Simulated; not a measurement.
# The complex V_Zr-V_O in ZrO2 (Pca2_1) at charge −2

One charge state (−2) of a complex in ZrO2 (Pca2_1), run in a cell of 96 host atoms with 1 Zr and 1 O taken out.

Calculated with an electronic-structure code; plane-wave PAW DFT, PBEsol; relaxation and single points of a defect supercell at fixed charge in a uniform background.

## 1. Starting point

The cell holds 94 atoms: 31 Zr and 63 O. Cell: a = 10.514 Å, b = 11.386 Å, c = 10.141 Å, α = 90.0°, β = 90.0°, γ = 62.5°. It derives from ZrO2 (space group Pca2_1). Nearest the centre at fractional (0.550, 0.451, 0.589): O42 at 2.23 Å, O91 at 2.34 Å, O36 at 2.39 Å, O86 at 2.63 Å, O93 at 2.82 Å, Zr4 at 2.86 Å, O84 at 2.87 Å, Zr77 at 2.89 Å. The cell carries charge −2.

Known beforehand: the electronic dielectric constant, (5.41, 5.73, 5.43), and the static one, (22.67, 29.02, 27.41), from a response run on this crystal (DFPT, PBEsol) at that run's own cell.

The cell's shortest repeat is 10.1 Å.

## 2. Relaxation, PBEsol

Each atom starts 0.05 Å or so off its site in a random direction. Forces are taken at one point at (¼, ¼, ¼). The cell holds 2 electrons more than the neutral one, with a uniform background that keeps it neutral on the whole.

qm2.relax/input.yaml reads:

```yaml
crystal:
  lattice:
    - [5.25687232, 0.0, 0.0]
    - [5.25687232, 10.1001496, 0.0]
    - [0.0, 0.0, 5.07055471]
  atoms:
    - { symbol: Zr, position: [0.16486166, 0.86641349, 0.74732522] }
    - { symbol: Zr, position: [0.66486166, 0.36641349, 0.74732522] }
    - { symbol: Zr, position: [0.39768863, 0.13358651, 0.74732522] }
    - { symbol: Zr, position: [0.89768863, 0.63358651, 0.74732522] }
    - { symbol: Zr, position: [0.33513834, 0.63358651, 0.24732522] }
    - { symbol: Zr, position: [0.83513834, 0.13358651, 0.24732522] }
    - { symbol: Zr, position: [0.10231137, 0.36641349, 0.24732522] }
    - { symbol: Zr, position: [0.60231137, 0.86641349, 0.24732522] }
    - { symbol: O, position: [0.500915, 0.73094175, 0.50007719] }
    - { symbol: O, position: [1.000915, 0.23094175, 0.50007719] }
    - { symbol: O, position: [0.40211746, 0.96502243, 0.60859858] }
    - { symbol: O, position: [0.90211746, 0.46502243, 0.60859858] }
    - { symbol: O, position: [0.33216231, 0.53497757, 0.60859858] }
    - { symbol: O, position: [0.83216231, 0.03497757, 0.60859858] }
    - { symbol: O, position: [0.4627985, 0.26905825, 0.50007719] }
    - { symbol: O, position: [0.9627985, 0.76905825, 0.50007719] }
    - { symbol: O, position: [0.16783769, 0.96502243, 0.10859858] }
    - { symbol: O, position: [0.66783769, 0.46502243, 0.10859858] }
    - { symbol: O, position: [-0.000915, 0.76905825, 7.719e-05] }
    - { symbol: O, position: [0.499085, 0.26905825, 7.719e-05] }
    - { symbol: O, position: [0.09788254, 0.53497757, 0.10859858] }
    - { symbol: O, position: [0.59788254, 0.03497757, 0.10859858] }
    - { symbol: O, position: [0.0372015, 0.23094175, 7.719e-05] }
    - { symbol: O, position: [0.5372015, 0.73094175, 7.719e-05] }
  supercell: [2, 1, 2]
  defects: [{ vacancy: 78 }, { vacancy: 92 }]
total_charge: -2
basis:
  ecutwfc: 420
  xc_grid: 2
hamiltonian:
  xc: pbesol
  pseudopotentials: { kind: paw, paw: { folder: soft_1 }, xc_functional: pbe }
kpoints:
  mp_grid: { grid: [1, 1, 1], shift: [0.25, 0.25, 0.25] }
scf:
  occupations: { method: fixed }
  max_iter: 60
output:
  forces: true
  charged_corrections:
    epsilon: [5.41, 5.73, 5.43]
    static_epsilon: [22.67, 29.02, 27.41]
    defect_position: [0.550048, 0.450696, 0.588981]
relax:
  f_tol: 0.02
  max_steps: 80
  random_displacement: { amplitude: 0.05, seed: 7930 }
checkpoint:
  write: "../qm2.relax.run"
  compress: false
  write_wavefunctions: true
  write_every: 100000
```

On the command line:

```
$ dft run input.yaml --threads 4 --pin off --max-ram 15073MiB --backend cpu --events-out ev --progress --plain --runs-dir out
```

Numbers of over 12 decimals in the logs are rounded to 6 here.

The program printed:

```text
[... repeated set-up lines and file paths are left out, and long positions are rounded to six places ...]
Engine: dft, aarch64-unknown-linux-gnu
Pseudopotentials: kind: paw
Pseudopotential: Zr, paw, valence charge 12, recommended cutoff 420 eV (normal), soft_1/Zr.paw
Pseudopotential: O, paw, valence charge 6, recommended cutoff 420 eV (normal), soft_1/O.paw
Functional definition: PBEsol
  exchange = pbesol_x
  correlation = pbesol_c
Crystal: 94 atoms, lattice volume = 1076.888 Å³
Basis set: ecut = 420 eV, 21045 PW (Γ), exchange–correlation on 144×160×144 points (8 copies of the dense FFT grid, shifted against one another)
Bands: 470, of which v1, the nominal top of the filled ones, is band 376 counted from 1 (375 counted from 0)
Symmetry: 1 space group operations
k-points: 1
Non-local potential: Zr, projectors of the file, l = 0: 3, l = 1: 2, l = 2: 2, l = 3: 1
Non-local potential: O, projectors of the file, l = 0: 2, l = 1: 2, l = 2: 1
PAW form: soft (Blöchl's): semilocal exchange-correlation on the pseudo side does not see the compensation charge
PAW frozen core: Zr, regenerated for the run's functional, and the local potential with it (the file was generated under x = pbe(κ = 0.804, μ = 0.219515), c = pbe(β = 0.066725))
PAW frozen core: O, regenerated for the run's functional, and the local potential with it (the file was generated under x = pbe(κ = 0.804, μ = 0.219515), c = pbe(β = 0.066725))
PAW one-centre angular grid: Zr, 590 points (default); XC on 64 Gauss nodes
PAW one-centre angular grid: O, 110 points (default); XC on 64 Gauss nodes
Initial density: superposition of atomic densities (chi_scale 0.1, normalization cell, long waves kept (reshape's long-wave potential 0.34 eV rms))
Initial wavefunctions: pseudopotential atomic-orbital guess
Functional: x = pbesol(κ = 0.804, μ = 0.123457), c = pbesol(β = 0.046)
SCF iter   1: F=—  HF=-163456.625666 eV  |F-HF|=—  |Δ(HF+E_count)|=         —  Δρ=5.28e-2  dr2=2.64e1  ethr=3.10e-3  ⟨swp⟩=4.0  Hψ=1431  notcnv=0  defer=92
preconditioner: auto → Resta (q_TF=auto, 2.570 Å⁻¹)  ε∞=4.2  [insulator: Δε(μ)=1.240 eV  Ē_g=16.578 eV  n_scr=320 (ndim 8)  ℏωp=29.7 eV  f_vac=0.005  ε∞_Penn≈4.2]
SCF iter   2: F=—  HF=-163455.160422 eV  |F-HF|=—  |Δ(HF+E_count)|=    1.47e0  Δρ=3.14e-2  dr2=8.77e0  ethr=3.10e-3  ⟨swp⟩=3.0  Hψ=697  notcnv=0  defer=90
SCF iter   3: F=—  HF=-163456.220741 eV  |F-HF|=—  |Δ(HF+E_count)|=    1.06e0  Δρ=5.07e-2  dr2=4.42e1  ethr=1.17e-3  ⟨swp⟩=5.0  Hψ=718  notcnv=0  defer=91  recentre
SCF iter   4: F=—  HF=-163454.965732 eV  |F-HF|=—  |Δ(HF+E_count)|=    1.26e0  Δρ=1.35e-2  dr2=2.66e0  ethr=1.17e-3  ⟨swp⟩=4.0  Hψ=713  notcnv=0  defer=91
SCF iter   5: F=—  HF=-163454.651286 eV  |F-HF|=—  |Δ(HF+E_count)|=   3.14e-1  Δρ=6.83e-3  dr2=9.04e-1  ethr=3.54e-4  ⟨swp⟩=2.0  Hψ=696  notcnv=0  defer=92
SCF iter   6: F=—  HF=-163454.592159 eV  |F-HF|=—  |Δ(HF+E_count)|=   5.91e-2  Δρ=4.53e-3  dr2=4.13e-1  ethr=1.20e-4  ⟨swp⟩=3.0  Hψ=393  notcnv=0  defer=92
SCF iter   7: F=—  HF=-163454.541622 eV  |F-HF|=—  |Δ(HF+E_count)|=   5.05e-2  Δρ=1.99e-3  dr2=6.77e-2  ethr=5.50e-5  ⟨swp⟩=3.0  Hψ=698  notcnv=0  defer=92
SCF iter   8: F=—  HF=-163454.535107 eV  |F-HF|=—  |Δ(HF+E_count)|=   6.51e-3  Δρ=1.10e-3  dr2=2.70e-2  ethr=9.01e-6  ⟨swp⟩=2.0  Hψ=574  notcnv=0  defer=92
SCF iter   9: F=—  HF=-163454.531617 eV  |F-HF|=—  |Δ(HF+E_count)|=   3.49e-3  Δρ=5.41e-4  dr2=6.66e-3  ethr=3.60e-6  ⟨swp⟩=3.0  Hψ=576  notcnv=0  defer=92
SCF iter  10: F=—  HF=-163454.532475 eV  |F-HF|=—  |Δ(HF+E_count)|=   8.58e-4  Δρ=2.33e-4  dr2=8.55e-4  ethr=8.86e-7  ⟨swp⟩=3.0  Hψ=820  notcnv=0  defer=92
SCF iter  11: F=—  HF=-163454.532462 eV  |F-HF|=—  |Δ(HF+E_count)|=   1.26e-5  Δρ=1.19e-4  dr2=1.89e-4  ethr=1.14e-7  ⟨swp⟩=3.0  Hψ=734  notcnv=0  defer=92
SCF iter  12: F=—  HF=-163454.532453 eV  |F-HF|=—  |Δ(HF+E_count)|=   8.71e-6  Δρ=3.28e-5  dr2=1.10e-5  ethr=2.52e-8  ⟨swp⟩=3.0  Hψ=577  notcnv=0  defer=92
SCF iter  13: F=-163454.532459 eV  HF=-163454.532458 eV  |F-HF|=1.31e-6  |Δ(HF+E_count)|=   4.84e-6  Δρ=1.30e-5  dr2=1.90e-6  ethr=1.33e-9  ⟨swp⟩=4.0  Hψ=1417  notcnv=0
SCF 1 converged in 13 iterations: F = -163454.532459 eV  dr2 = 1.90e-6
  greatest PAW one-centre occupation: 0.996 electrons in one spin orbital (limit 2), on the Zr atom at site 26 (counted from 0), in its partial waves of l = 0
relax step   1: F+E_penalty+E_count = -163454.53245938 eV  Δ(F+E_penalty+E_count) = +0.000e0 eV  max|allowed force component| = 3.487e0 eV/Å  Δτ_max = 0.0000 Å  (13 SCF iters, dr2 threshold 1.00e-5 eV, accepted)
[... the SCF cycles and remarks between the steps are left out from here to the last step ...]
relax step   2: F+E_penalty+E_count = -163459.58094397 eV  Δ(F+E_penalty+E_count) = -5.048e0 eV  max|allowed force component| = 1.021e0 eV/Å  Δτ_max = 0.1971 Å  (7 SCF iters, dr2 threshold 1.00e-4 eV, accepted)
relax step   3: F+E_penalty+E_count = -163460.36309540 eV  Δ(F+E_penalty+E_count) = -7.822e-1 eV  max|allowed force component| = 1.902e-1 eV/Å  Δτ_max = 0.2000 Å  (7 SCF iters, dr2 threshold 6.52e-5 eV, accepted)
relax step   4: F+E_penalty+E_count = -163460.42483170 eV  Δ(F+E_penalty+E_count) = -6.174e-2 eV  max|allowed force component| = 1.120e-1 eV/Å  Δτ_max = 0.2000 Å  (7 SCF iters, dr2 threshold 2.26e-6 eV, accepted)
relax step   5: F+E_penalty+E_count = -163460.43246983 eV  Δ(F+E_penalty+E_count) = -7.638e-3 eV  max|allowed force component| = 1.041e-1 eV/Å  Δτ_max = 0.2000 Å  (8 SCF iters, dr2 threshold 7.84e-7 eV, accepted)
relax step   6: F+E_penalty+E_count = -163460.43430177 eV  Δ(F+E_penalty+E_count) = -1.832e-3 eV  max|allowed force component| = 9.052e-2 eV/Å  Δτ_max = 0.0385 Å  (6 SCF iters, dr2 threshold 3.75e-6 eV, accepted)
relax step   7: F+E_penalty+E_count = -163460.43647656 eV  Δ(F+E_penalty+E_count) = -2.175e-3 eV  max|allowed force component| = 9.727e-3 eV/Å  Δτ_max = 0.0246 Å  (4 SCF iters, dr2 threshold 6.20e-6 eV, accepted)
iter 1 solved again at ethr=5.64e-10 eV; its pass at ethr=3.10e-3 eV (dr2=4.24e-6 eV) is discarded
SCF iter   1: F=—  HF=-163460.436685 eV  |F-HF|=—  |Δ(HF+E_count)|=         —  Δρ=2.03e-5  dr2=4.24e-6  ethr=5.64e-10  ⟨swp⟩=1.0  Hψ=1144  notcnv=0  defer=86
SCF iter   2: F=—  HF=-163460.436477 eV  |F-HF|=—  |Δ(HF+E_count)|=   2.08e-4  Δρ=1.14e-5  dr2=1.45e-6  ethr=5.64e-10  ⟨swp⟩=2.0  Hψ=575  notcnv=0  defer=86
SCF iter   3: F=—  HF=-163460.436478 eV  |F-HF|=—  |Δ(HF+E_count)|=   3.84e-7  Δρ=7.16e-6  dr2=5.76e-7  ethr=1.93e-10  ⟨swp⟩=2.0  Hψ=577  notcnv=0  defer=86
SCF iter   4: F=-163460.436478 eV  HF=-163460.436478 eV  |F-HF|=1.10e-8  |Δ(HF+E_count)|=   9.07e-8  Δρ=1.27e-6  dr2=2.00e-8  ethr=1.33e-11  ⟨swp⟩=3.0  Hψ=1782  notcnv=0
SCF 8 converged in 4 iterations: F = -163460.436478 eV  dr2 = 2.00e-8
relax step   8: F+E_penalty+E_count = -163460.43647778 eV  Δ(F+E_penalty+E_count) = -1.220e-6 eV  max|allowed force component| = 9.752e-3 eV/Å  Δτ_max = 0.0000 Å  (4 SCF iters, accepted)
NSCF: frozen V_eff on 1 k-points
the band table was solved once a step of the walk had ended and its energy, with any forces and stress, was formed, with the checks that follow a solve (1932 applications of the Hamiltonian). They found nothing against the state; [...]
SCF converged after 4 iterations
Free energy (F): -163460.436478 eV
Harris-Foulkes:  -163460.436478 eV  (|F-HF|=1.10e-8)
Internal energy: -163460.436478 eV  (E = F + TS)
E sigma→0 (E₀):  -163460.436478 eV
Fermi energy:    10.752736 eV
--- Per-component energies (eV) ---
  E_band       = -2645.851090
  E_kinetic    = 20506.699042
  E_local      = -38779.780208  (includes V_loc(G=0)·N_el)
  E_nonlocal   = 5603.685204
  E_hartree    = 13580.320919
  E_xc         = -9294.935481
  E_vxc        = -11471.126342  (∫ρ·V_xc dr)
  E_paw        = -100077.726870  (= ΣΔE_a)
  E_vpaw       = -5666.018699  (= ΣTr[D̂ρ^β])
  E_aug_tail   = 0.048139  (compensation charges beyond the density's cutoff)
  E_ewald      = -55006.107713
  E_core_change = 7.360489  (= ΣΔE_core)
  E_smearing   = -0.000000  (= −TS)
  E_closure    = 0.000000  (closes the sum)
  E_deformation_potential = -41.209479  (in the stress; not in F)
  Σ components = -163460.436478   (vs F -163460.436478, Δ=0.00e0)
--- Forces (eV/Å), atoms counted from 1 ---
  atom   1  Zr     0.00239203     0.00052085    -0.00264909
  atom   2  Zr     0.00096339    -0.00026583     0.00239663
  [... 1 atom left out ...]
  atom   4  Zr     0.00000726    -0.00156967     0.00235707
  [... 7 atoms left out ...]
  atom  12  O     -0.00195087    -0.00031318     0.00328877
  [... 23 atoms left out ...]
  atom  36  O      0.00796425     0.00975213    -0.00493596
  [... 5 atoms left out ...]
  atom  42  O     -0.00091838    -0.00026100     0.00024000
  [... 34 atoms left out ...]
  atom  77  Zr     0.00423376    -0.00159870     0.00101668
  [... 6 atoms left out ...]
  atom  84  O     -0.00497331     0.00155520     0.00312598
  [... 1 atom left out ...]
  atom  86  O     -0.00104633    -0.00218511     0.00030120
  [... 2 atoms left out ...]
  atom  89  O     -0.00050175     0.00198034     0.00080524
  [... 1 atom left out ...]
  atom  91  O      0.00321009     0.00011722    -0.00219835
  [... 1 atom left out ...]
  atom  93  O      0.00133684    -0.00144231    -0.00409569
  [... 1 atom left out ...]
  max |Σ_I F_I| component: 7.28e-5 eV/Å
--- Charged-cell corrections in eV (Makov–Payne, q = -2.000 e, ε = [22.670, 29.020, 27.410]) ---
  F (periodic)     = -163460.436478  (uncorrected; the corrections below are reported, never added to it)
  E_corr1          = +0.306279  (monopole, q²α_M/2ε̄L, of the cell on which ε is isotropic)
  F Makov-Payne    = -163460.130199  (F + E_corr1; no measured alignment; for a localised charge, not one spread in a band: unchecked)
  no potential alignment in this run, which stands beside a crystal: run the host's input off dft write-host-input, and read the two finished runs by dft place-levels (neither reads a slab, a wire or a sheet, whose cell leaves a vacuum)
--- Band table (eV) ---
  k-point 0: bands = ["-36.9245", "-36.8657", "-36.8610", "-36.8253", [... 462 left out ...] "17.5388", "17.5624", "17.6653", "17.6769"]
--- Relaxed structure (8 steps of the walk, 8 accepted, 0 SCFs on fresh bases) ---
  F+E_penalty+E_count = -163460.43647778 eV   max|allowed force component| = 9.752e-3 eV/Å
  atoms:
    - { symbol: Zr, position: [0.078178, 0.871104, 0.375234] }
    - { symbol: Zr, position: [0.339380, 0.366995, 0.380571] }
    [... 1 atom left out ...]
    - { symbol: Zr, position: [0.440082, 0.641013, 0.357248] }
    [... 7 atoms left out ...]
    - { symbol: O, position: [0.451779, 0.467665, 0.303812] }
    [... 23 atoms left out ...]
    - { symbol: O, position: [0.461339, 0.457593, 0.863042] }
    [... 5 atoms left out ...]
    - { symbol: O, position: [0.330509, 0.471476, 0.545936] }
    [... 34 atoms left out ...]
    - { symbol: Zr, position: [0.682918, 0.636998, 0.636554] }
    [... 6 atoms left out ...]
    - { symbol: O, position: [0.663156, 0.536241, 0.802024] }
    [... 1 atom left out ...]
    - { symbol: O, position: [0.747390, 0.264658, 0.748672] }
    [... 2 atoms left out ...]
    - { symbol: O, position: [0.821900, 0.463907, 0.555220] }
    [... 1 atom left out ...]
    - { symbol: O, position: [0.764930, 0.256451, 0.485906] }
    [... 1 atom left out ...]
    - { symbol: O, position: [0.512312, 0.209845, 0.487960] }
    [... 1 atom left out ...]
```

Run time: 3.3 min. Hardware: 4 threads of Arm Neoverse V2, shared host; peak memory 3 GiB.

Step by step:

| step | energy less that of the first step (eV) | largest force component (eV/Å) |
| --- | --- | --- |
| 1 | 0.0000 | 3.4870 |
| 2 | -5.0485 | 1.0210 |
| 3 | -5.8306 | 0.1902 |
| 4 | -5.8924 | 0.1120 |
| 5 | -5.9000 | 0.1041 |
| 6 | -5.9018 | 0.0905 |
| 7 | -5.9040 | 0.0097 |
| 8 | -5.9040 | 0.0098 |

The atoms that moved most (Å, from the sites as typed, ahead of the random displacement, the mean shift of all atoms taken out):

| atom | dx | dy | dz | length |
| --- | --- | --- | --- | --- |
| O36 | 0.071 | -0.071 | 0.594 | 0.603 |
| O90 | -0.006 | -0.349 | 0.031 | 0.350 |
| O93 | -0.176 | -0.209 | -0.124 | 0.300 |
| O69 | -0.020 | 0.136 | 0.192 | 0.236 |
| Zr77 | 0.181 | 0.038 | 0.129 | 0.226 |
| O18 | -0.135 | -0.072 | 0.164 | 0.224 |
| O91 | 0.097 | -0.124 | -0.145 | 0.214 |
| Zr4 | -0.052 | 0.079 | -0.168 | 0.192 |

The largest force component ends at 0.0098 eV/Å, within the tolerance of 0.02 eV/Å. The energy fell by 5.90 eV, counted from the randomly displaced start.

The atoms nearest to the centre after the run:

| atom | distance (Å) |
| --- | --- |
| O42 | 2.252 |
| O91 | 2.545 |
| O86 | 2.712 |
| O84 | 2.846 |
| O36 | 2.921 |
| O89 | 2.951 |
| Zr4 | 3.040 |
| O12 | 3.047 |
| Zr77 | 3.069 |

[end of part 1 of 2]

[Logs are printed without paths, hosts, clocks, repeated set-up lines and the standing remarks that a program may print on its own settings, such as how far it seeks lower states.]

[Hosts, paths, dates, database ids (printed as entryN), source tags and the programs' standing remarks are cut or masked in the printed files.]

[A defect's name tells the site on which it was built; relaxed atoms can leave that site.]

[For some hosts the program warned that the k-mesh of the response run may be too coarse for force constants and the static dielectric constant; such warnings are not shown here.]
